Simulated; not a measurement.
# HfTc (Pm-3m): vibrational entropy S against temperature, fitted and tested on a withheld row

System: HfTc (Pm-3m), 1 Hf and 1 Tc in the cell. Cell as run: a = 3.227, b = 3.227, c = 3.227 Å, angles 90.0, 90.0, 90.0°, 2 atoms. From the study “HfTc (Pm-3m): from the cell to its phonons”.

Method: DFT PBEsol, scalar-relativistic, plane waves, PAW; PAW set dft+soft_1. Settings shared by all rows: cutoff 500 eV, 16×16×16 k-mesh, 4×4×4 q-mesh, Methfessel-Paxton occupations, smearing width 0.2 eV, PAW set dft+soft 1. The phonon runs are without spin polarisation, although the cell has an odd electron count. Spin-orbit coupling is left out, which can matter for the heavy elements here. These are harmonic frequencies at zero temperature: anharmonic shifts, linewidths and thermal expansion are left out.

Harmonic thermodynamic functions per atom, from the density of states. Interpolated from a 4×4×4 q mesh.

Computed values, one withheld:

```csv
temperature (K),vibrational entropy S (J/mol-atom/K)
0,0.00
50,2.85
100,11.25
200,25.22
300,34.64
400,41.56
500,?
600,51.50
700,55.30
800,58.61
900,61.53
1000,64.14
```

What vibrational entropy S should the row at temperature = 500 K hold? Fit a suitable law to the other rows.

**Law.** At high temperature the harmonic entropy is S = 3R [ln(T/θ₀) + 1] + b/T², with kθ₀ the geometric mean of ħω, so S − 3R ln T is a straight line in 1/T² (3R = 24.943 J/(mol K), T in K). Only rows from 300 K up are used. In symbols, S − 3R ln T = c0 + c1 (10⁴/T²), with vibrational entropy S in J/mol-atom/K.

**Fit.** Least squares on 7 rows: the means are 0.0371096 for 10⁴/T² and -108.017 for S − 3R ln T; the sums about the means are Sxx = 0.00829651 and Sxy = 0.0431864. So c1 = Sxy/Sxx = 5.2054 and c0 = -108.017 − c1 × 0.0371096 = -108.21.

```csv
temperature (K),10⁴/T²,S − 3R ln T,computed,fit,computed − fit
300,0.11111,-107.6317,34.64,34.640,0.000
400,0.0625,-107.8875,41.56,41.563,-0.003
600,0.027778,-108.0612,51.50,51.496,0.004
700,0.020408,-108.1062,55.30,55.302,-0.002
800,0.015625,-108.1269,58.61,58.608,0.002
900,0.012346,-108.1449,61.53,61.529,0.001
1000,0.01,-108.1629,64.14,64.145,-0.005
```

The intercept is 3R (1 − ln θ₀), so θ₀ = exp(1 − c0/3R) = 208 K, or 145 cm⁻¹.

**Prediction.** At temperature = 500 K, 10⁴/T² = 0.04, the fit gives S − 3R ln T = -108.0018, so the law predicts 47.012 J/mol-atom/K. The computed value is 47.01 J/mol-atom/K, within one unit of its last digit of the prediction. The row lies between fitted rows, so this is an interpolation.

Measured cost: 20 min on 4 threads of Arm Neoverse V1, shared host (DFPT phonons, PBEsol, HfTc, 2 atoms, k-mesh 16×16×16, cutoff 500 eV, q-mesh 4×4×4).

[Logs are printed without paths, hosts, clocks, repeated set-up lines and the standing remarks that a program may print on its own settings, such as how far it seeks lower states.]

[Hosts, paths, dates, database ids (printed as entryN), source tags and the programs' standing remarks are cut or masked in the printed files.]
